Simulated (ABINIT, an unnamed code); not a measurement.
**Ba2H6Ru (Fm-3m): bands and cutoff in G0W0 with ABINIT**

What does each rung of G0W0 on Ba2H6Ru (Fm-3m) cost, and what does it buy?

Method: LDA and many-body steps on it, plane waves, in ABINIT 10.8.3.

### 1. The starting structure

Symmetry: Fm-3m, No. 225, cubic system. The conventional cell has a = 8.067 Å, b = 8.067 Å, c = 8.067 Å, α = 90.00°, β = 90.00°, γ = 90.00°. Nearest to Ba lie 12 H at 2.87 Å. H has 1 Ru at 1.73 Å and 4 H at 2.44 Å and 4 Ba at 2.87 Å nearest. Nearest to Ru lie 6 H at 1.73 Å. Farther neighbours are not listed.

The cell and positions are those that the Materials Project relaxed with its own functionals (PBE, PBE+U or r2SCAN), kept fixed. Spin-orbit coupling is left out unless a step names it.

### 2. Empty states on the mesh, 2×2×2 mesh, 256 bands

This step: ABINIT 10.8.3; DFT, LDA, plane waves, norm-conserving pseudopotentials.

The sums over transitions need many empty states on a uniform mesh; this step solves for them.

run.abi reads:

```
acell 3*1.0 Angstrom
rprim 
  -0.000000000000 4.033653720000 4.033653720000
  4.033653720000 0.000000000000 4.033653720000
  4.033653720000 4.033653720000 0.000000000000
ntypat 3
znucl 56 1 44
natom 9
typat 1 1 2 2 2 2 2 2 3
xred 
  0.750000000000 0.750000000000 0.750000000000
  0.250000000000 0.250000000000 0.250000000000
  0.785767060000 0.785767060000 0.214232940000
  0.214232940000 0.785767060000 0.214232940000
  0.785767060000 0.214232940000 0.214232940000
  0.214232940000 0.214232940000 0.785767060000
  0.785767060000 0.214232940000 0.785767060000
  0.214232940000 0.785767060000 0.785767060000
  0.000000000000 0.000000000000 0.000000000000
pp_dirpath "pseudos"
pseudos "Ba.upf, H.upf, Ru.upf"
ecut 40
ngkpt 2 2 2
nshiftk 1
shiftk 0 0 0
kptopt 1
chksymbreak 0
iscf -2
irdden 1
istwfk *1
nband 256
nbdbuf 22
tolwfr 1e-09
nstep 60
prtvol 0
indata_prefix "in"
outdata_prefix "out"
tmpdata_prefix "tmp"
```

The run is started by

```
$ OMP_NUM_THREADS=1 mpirun -n 3 abinit run.abi > log
```

Numbers of over 12 decimals in the logs are rounded to 6 here.

The log of the run:

```text
.Version 10.8.3 of ABINIT. v10.8.2 released Aug 2026.

 Symmetries : space group Fm -3 m (#225); Bravais cF (face-center cubic)
[... echo of the input left out ...]
== DATASET  1 ==================================================================
-   mpi_nproc: 3, omp_nthreads: 1 (-1 if OMP is not activated)

--- !DatasetInfo
iteration_state: {dtset: 1, }
dimensions: {natom: 9, nkpt: 3, mband: 256, nsppol: 1, nspinor: 1, nspden: 1, mpw: 10777, }
cutoff_energies: {ecut:  40.0, pawecutdg:  -1.0, }
[...]
2.88775    2.88776    2.88777    2.90301    2.90303    2.90325    2.90466    2.90473
   2.90485    2.92077    2.92101    2.92125    2.92636    2.93044    2.93448    2.93884
 prteigrs : prtvol=0 or 1, do not print more k-points.

== END DATASET(S) ==============================================================
================================================================================

 -outvars: echo values of variables after computation  --------
            nband         256
             nkpt           3
          spgroup         225
 [... the other variables as echoed above ...]

 Calculation completed.
```

Run time: 2.1 min. Hardware: 3 MPI ranks of Intel Xeon 6975P-C (Granite Rapids), shared host; peak memory 0.41 GiB.

This step gave:

* gap: 1.676 eV
* k of the valence top: 0, 0, 0
* k of the conduction bottom: 0.5, 0.5, 0
* least direct gap: 1.908 eV
* k points computed: 3
* lowest point of the top converged band, above the valence top: 71.2802 eV

On this mesh the gap is 1.676 eV.

The density comes from a self-consistent run that is not shown.

### 3. Screening, 2×2×2 mesh, 47 bands, screening to 62.6 eV

The RPA dielectric matrix is built and inverted for each q.

This step: RPA screening on LDA, plane waves, norm-conserving pseudopotentials.

Changes to run.abi since step 2:

```diff
@@ -27,10 +27,11 @@
 chksymbreak 0
-iscf -2
-irdden 1
 istwfk *1
-nband 256
-nbdbuf 22
-tolwfr 1e-09
-nstep 60
-prtvol 0
+occopt 1
+irdwfk 1
+optdriver 3
+nband 47
+ecuteps 2.3
+inclvkb 2
+awtr 1
+symchi 1
 indata_prefix "in"
```

The run is started by

```
$ OMP_NUM_THREADS=1 mpirun -n 4 abinit run.abi > log
```

The log of the run:

```text
.Version 10.8.3 of ABINIT. v10.8.2 released Aug 2026.

 Symmetries : space group Fm -3 m (#225); Bravais cF (face-center cubic)
[... echo of the input left out ...]
== DATASET  1 ==================================================================
-   mpi_nproc: 4, omp_nthreads: 1 (-1 if OMP is not activated)

--- !DatasetInfo
iteration_state: {dtset: 1, }
dimensions: {natom: 9, nkpt: 3, mband: 47, nsppol: 1, nspinor: 1, nspden: 1, mpw: 10777, }
cutoff_energies: {ecut:  40.0, pawecutdg:  -1.0, }
electrons: {nelect:   4.20000000E+01, charge:   0.00000000E+00, occopt:   1.00000000E+00, tsmear:   1.00000000E-02, }

 SCREENING: Calculation of the susceptibility and dielectric matrices

 Based on a program developped by R.W. Godby, V. Olevano, G. Onida, and L. Reining.
 Incorporated in ABINIT by V. Olevano, G.-M. Rignanese, and M. Torrent.
.Using double precision arithmetic ; gwpc =  8

[... cell and pseudopotentials left out ...]
--------------------------------------------------------------------------------

 ==== K-mesh for the wavefunctions ====
 Number of points in the irreducible wedge :     3
[... list of points left out ...]
 Together with 48 symmetry operations and time-reversal symmetry
 yields     8 points in the full Brillouin Zone.

 ==== Q-mesh for the screening function ====
 Number of points in the irreducible wedge :     3
[... list of points left out ...]
 Together with 48 symmetry operations and time-reversal symmetry
 yields     8 points in the full Brillouin Zone.

 setmesh: FFT mesh size selected  =    40x   40x   40
          total number of points  =        64000

 vcoul_init : cutoff-mode = AUXILIARY_FUNCTION
 q-points for optical limit:   1
     1)      0.000010    0.000020    0.000030

- screening: taking advantage of time-reversal symmetry
- Maximum band index for partially occupied states nbvw = 21
- Remaining bands to be divided among processors   nbcw = 26
- Number of bands treated by each node ~6

 Number of electrons calculated from density =   42.0000; Expected =   42.0000
 average of density, n =  0.047416
 r_s =    1.7139
 omega_plasma =   21.0048 [eV]

 calculating chi0 at frequencies [eV] :
  1    0.000000E+00    0.000000E+00
  2    0.000000E+00    2.100482E+01

--------------------------------------------------------------------------------
  q-point number  1        q = ( 0.000000, 0.000000, 0.000000) [r.l.u.]
--------------------------------------------------------------------------------
[... chi0 elements left out ...]
 For q-point:  0.000010 0.000020 0.000030
  dielectric constant =   4.6298
  dielectric constant without local fields =   5.6157

  Average fulfillment of the sum rule on Im[epsilon] for q-point    1 :     33.75  [%]
[... wings left out ...]
  q-point number  2        q = ( 0.500000, 0.000000, 0.000000) [r.l.u.]
--------------------------------------------------------------------------------
[... chi0 elements left out ...]
  Average fulfillment of the sum rule on Im[epsilon] for q-point    2 :     47.52  [%]

 [... 1 further q-points ...]
```

Wall time 7.5 s (4 MPI ranks); peak memory 1.1 GiB.

Numbers from this step:

* ε∞ with local fields, on this mesh, along the program's q direction: 4.630
* the same without local fields: 5.616
* plasma frequency: 21.00 eV
* plane waves in the screening matrix: 169

Local fields lower ε∞ by 18 %. On a Γ-centred mesh this coarse the value itself is usually too large, while a short band sum pulls it down.

### 4. 47 bands, 62.6 eV

The self-energy is evaluated for the states that the input lists, and the levels follow from it, in one-shot runs by the linearised quasiparticle equation.

This step: G0W0 on LDA, plane waves, norm-conserving pseudopotentials.

Changes to run.abi since step 3:

```diff
@@ -30,8 +30,17 @@
 irdwfk 1
-optdriver 3
+optdriver 4
 nband 47
+gwcalctyp 0
+ecutsigx 40
+symsigma 1
+nkptgw 2
+kptgw 
+  0.0000000000 0.0000000000 0.0000000000
+  0.5000000000 0.5000000000 0.0000000000
+bdgw 
+  19 23
+  20 23
 ecuteps 2.3
-inclvkb 2
-awtr 1
-symchi 1
+irdscr 1
+ppmodel 1
 indata_prefix "in"
```

The log of the run:

```text
.Version 10.8.3 of ABINIT. v10.8.2 released Aug 2026.

 Symmetries : space group Fm -3 m (#225); Bravais cF (face-center cubic)
[... echo of the input left out ...]
== DATASET  1 ==================================================================
-   mpi_nproc: 4, omp_nthreads: 1 (-1 if OMP is not activated)

--- !DatasetInfo
iteration_state: {dtset: 1, }
dimensions: {natom: 9, nkpt: 3, mband: 47, nsppol: 1, nspinor: 1, nspden: 1, mpw: 10777, }
cutoff_energies: {ecut:  40.0, pawecutdg:  -1.0, }
electrons: {nelect:   4.20000000E+01, charge:   0.00000000E+00, occopt:   1.00000000E+00, tsmear:   1.00000000E-02, }

 SIGMA: Calculation of the GW corrections

 Based on a program developped by R.W. Godby, V. Olevano, G. Onida, and L. Reining.
 Incorporated in ABINIT by V. Olevano, G.-M. Rignanese, and M. Torrent.
.Using double precision arithmetic ; gwpc =  8

[... cell and pseudopotentials left out ...]
--------------------------------------------------------------------------------

 ==== K-mesh for the wavefunctions ====
 Number of points in the irreducible wedge :     3
[... list of points left out ...]
 Together with 48 symmetry operations and time-reversal symmetry
 yields     8 points in the full Brillouin Zone.

 ==== Q-mesh for screening function ====
 Number of points in the irreducible wedge :     3
[... list of points left out ...]
 Together with 48 symmetry operations and time-reversal symmetry
 yields     8 points in the full Brillouin Zone.

 vcoul_init : cutoff-mode = AUXILIARY_FUNCTION
 q-points for optical limit:   1
     1)      0.000010    0.000020    0.000030
 setmesh: FFT mesh size selected  =    64x   64x   64
          total number of points  =       262144

 Number of electrons calculated from density =   42.0000; Expected =   42.0000
 average of density, n =  0.047416
 r_s =    1.7139
 omega_plasma =   21.0048 [eV]

 === KS Band Gaps ===
  >>>> For spin  1
   Minimum direct gap =   1.9080 [eV], located at k-point      :   0.5000  0.5000  0.0000
   Fundamental gap    =   1.6761 [eV], Top of valence bands at :   0.0000  0.0000  0.0000
                                       Bottom of conduction at :   0.5000  0.5000  0.0000
 SIGMA fundamental parameters:
 PLASMON POLE MODEL  1
 number of plane-waves for SigmaX                10777
 number of plane-waves for SigmaC and W            169
 number of plane-waves for wavefunctions         10777
 number of bands                                    47
 number of independent spin polarizations            1
 number of spinorial components                      1
 number of k-points in IBZ                           3
 number of q-points in IBZ                           3
 number of symmetry operations                      48
 number of k-points in BZ                            8
 number of q-points in BZ                            8
 number of frequencies for dSigma/dE                 9
 frequency step for dSigma/dE [eV]                0.25
 number of omega for Sigma on real axis              0
 max omega for Sigma on real axis  [eV]           0.00
 zcut for avoiding poles [eV]                     0.10

 EPSILON^-1 parameters (SCR file):
 dimension of the eps^-1 matrix on file            169
 dimension of the eps^-1 matrix used               169
 number of plane-waves for wavefunctions         10777
 number of bands                                    47
 number of q-points in IBZ                           3
 number of frequencies                               2
 number of real frequencies                          1
 number of imag frequencies                          1

 matrix elements of self-energy operator (all in [eV])

 Perturbative Calculation

--- !SelfEnergy_ee
iteration_state: {dtset: 1, }
kpoint     : [   0.000,    0.000,    0.000, ]
spin       : 1
KS_gap     :    2.653
QP_gap     :    3.909
Delta_QP_KS:    1.257
data: !SigmaeeData |
     Band     E0 <VxcDFT>   SigX SigC(E0)      Z dSigC/dE  Sig(E)    E-E0       E
       19   4.457 -18.832 -22.132   4.348   0.765  -0.306 -18.029   0.803   5.259
       20   4.457 -18.832 -22.132   4.348   0.765  -0.306 -18.029   0.803   5.259
       21   4.457 -18.832 -22.132   4.348   0.765  -0.306 -18.029   0.803   5.259
       22   7.109 -13.033  -7.764  -2.764   0.822  -0.217 -10.974   2.059   9.168
       23   7.109 -13.033  -7.764  -2.764   0.822  -0.217 -10.974   2.059   9.168

--- !SelfEnergy_ee
iteration_state: {dtset: 1, }
kpoint     : [   0.500,    0.500,    0.000, ]
spin       : 1
KS_gap     :    1.908
QP_gap     :    2.822
Delta_QP_KS:    0.914
data: !SigmaeeData |
     Band     E0 <VxcDFT>   SigX SigC(E0)      Z dSigC/dE  Sig(E)    E-E0       E
       20   4.225 -18.135 -21.382   4.258   0.766  -0.306 -17.360   0.774   4.999
       21   4.225 -18.135 -21.382   4.258   0.766  -0.306 -17.360   0.774   4.999
       22   6.133 -12.695  -8.180  -2.462   0.822  -0.217 -11.007   1.688   7.821
       23   6.782  -9.396  -4.515  -2.677   0.845  -0.184  -7.534   1.862   8.644

== END DATASET(S) ==============================================================
================================================================================

 -outvars: echo values of variables after computation  --------
           etotal      0.0000000000E+00
            nband          47
             nkpt           3
          spgroup         225
 [... the other variables as echoed above ...]

 Calculation completed.
```

Elapsed: 4.2 s, on 4 MPI ranks; peak memory 1.3 GiB; 16 s of CPU time.

Numbers from this step:

- G0W0 gap on the points computed: 2.562 eV
- starting gap on the mesh: 1.676 eV
- k of the valence top: 0, 0, 0
- k of the conduction bottom: 0.5, 0.5, 0
- Z at the valence top: 0.765
- Z at the conduction bottom: 0.822
- least direct G0W0 gap on the computed points: 2.822 eV

The gap on the mesh goes from 1.68 eV to 2.56 eV, a correction of +0.89 eV.

### 5. Screening, 2×2×2 mesh, 107 bands, screening to 114.3 eV

This step: RPA screening on LDA, plane waves, norm-conserving pseudopotentials.

Changes to run.abi since step 4:

```diff
@@ -30,17 +30,8 @@
 irdwfk 1
-optdriver 4
-nband 47
-gwcalctyp 0
-ecutsigx 40
-symsigma 1
-nkptgw 2
-kptgw 
-  0.0000000000 0.0000000000 0.0000000000
-  0.5000000000 0.5000000000 0.0000000000
-bdgw 
-  19 23
-  20 23
-ecuteps 2.3
-irdscr 1
-ppmodel 1
+optdriver 3
+nband 107
+ecuteps 4.2
+inclvkb 2
+awtr 1
+symchi 1
 indata_prefix "in"
```

The log of the run:

```text
.Version 10.8.3 of ABINIT. v10.8.2 released Aug 2026.

 Symmetries : space group Fm -3 m (#225); Bravais cF (face-center cubic)
[... echo of the input left out ...]
== DATASET  1 ==================================================================
-   mpi_nproc: 4, omp_nthreads: 1 (-1 if OMP is not activated)

--- !DatasetInfo
iteration_state: {dtset: 1, }
dimensions: {natom: 9, nkpt: 3, mband: 107, nsppol: 1, nspinor: 1, nspden: 1, mpw: 10777, }
cutoff_energies: {ecut:  40.0, pawecutdg:  -1.0, }
electrons: {nelect:   4.20000000E+01, charge:   0.00000000E+00, occopt:   1.00000000E+00, tsmear:   1.00000000E-02, }

 SCREENING: Calculation of the susceptibility and dielectric matrices

 Based on a program developped by R.W. Godby, V. Olevano, G. Onida, and L. Reining.
 Incorporated in ABINIT by V. Olevano, G.-M. Rignanese, and M. Torrent.
.Using double precision arithmetic ; gwpc =  8

[... cell and pseudopotentials left out ...]
--------------------------------------------------------------------------------

 ==== K-mesh for the wavefunctions ====
 Number of points in the irreducible wedge :     3
[... list of points left out ...]
 Together with 48 symmetry operations and time-reversal symmetry
 yields     8 points in the full Brillouin Zone.

 ==== Q-mesh for the screening function ====
 Number of points in the irreducible wedge :     3
[... list of points left out ...]
 Together with 48 symmetry operations and time-reversal symmetry
 yields     8 points in the full Brillouin Zone.

 setmesh: FFT mesh size selected  =    45x   45x   45
          total number of points  =        91125

 vcoul_init : cutoff-mode = AUXILIARY_FUNCTION
 q-points for optical limit:   1
     1)      0.000010    0.000020    0.000030

- screening: taking advantage of time-reversal symmetry
- Maximum band index for partially occupied states nbvw = 21
- Remaining bands to be divided among processors   nbcw = 86
- Number of bands treated by each node ~21

 Number of electrons calculated from density =   42.0000; Expected =   42.0000
 average of density, n =  0.047416
 r_s =    1.7139
 omega_plasma =   21.0048 [eV]

 calculating chi0 at frequencies [eV] :
  1    0.000000E+00    0.000000E+00
  2    0.000000E+00    2.100482E+01

--------------------------------------------------------------------------------
  q-point number  1        q = ( 0.000000, 0.000000, 0.000000) [r.l.u.]
--------------------------------------------------------------------------------
[... chi0 elements left out ...]
 For q-point:  0.000010 0.000020 0.000030
  dielectric constant =   4.6590
  dielectric constant without local fields =   5.7115

  Average fulfillment of the sum rule on Im[epsilon] for q-point    1 :     65.27  [%]
[... wings left out ...]
  q-point number  2        q = ( 0.500000, 0.000000, 0.000000) [r.l.u.]
--------------------------------------------------------------------------------
[... chi0 elements left out ...]
  Average fulfillment of the sum rule on Im[epsilon] for q-point    2 :     72.96  [%]

 [... 1 further q-points ...]
```

The job ended after 19 s (4 MPI ranks; peak memory 1.6 GiB).

Numbers from this step:

```
ε∞ with local fields, on this mesh, along the program's q direction : 4.659
the same without local fields                                       : 5.712
plasma frequency                                                    : 21.00 eV
plane waves in the screening matrix                                 : 339
```

(Part 1 of 2 ends here.)

[Paths, hosts, dates, memory and timing lines, banners, echoed tables and standing remarks are left out of the program output.]

[Logs are printed without paths, hosts, clocks, repeated set-up lines and the standing remarks that a program may print on its own settings, such as how far it seeks lower states.]

[Runs of the session that timed out or met a known fault of the program may be left out.]

[Hosts, paths, dates, database ids (printed as entryN), source tags and the programs' standing remarks are cut or masked in the printed files.]

[G0W0 gaps are taken among the corrected bands and points alone; a level outside them can change the order at an edge.]

[Where the unnamed code stands beside ABINIT at settings called matched, ABINIT's density can come from a denser mesh and the files from another edition; pairs whose starting gaps differed by over 0.03 eV were left out, so agreement reads better than it is.]
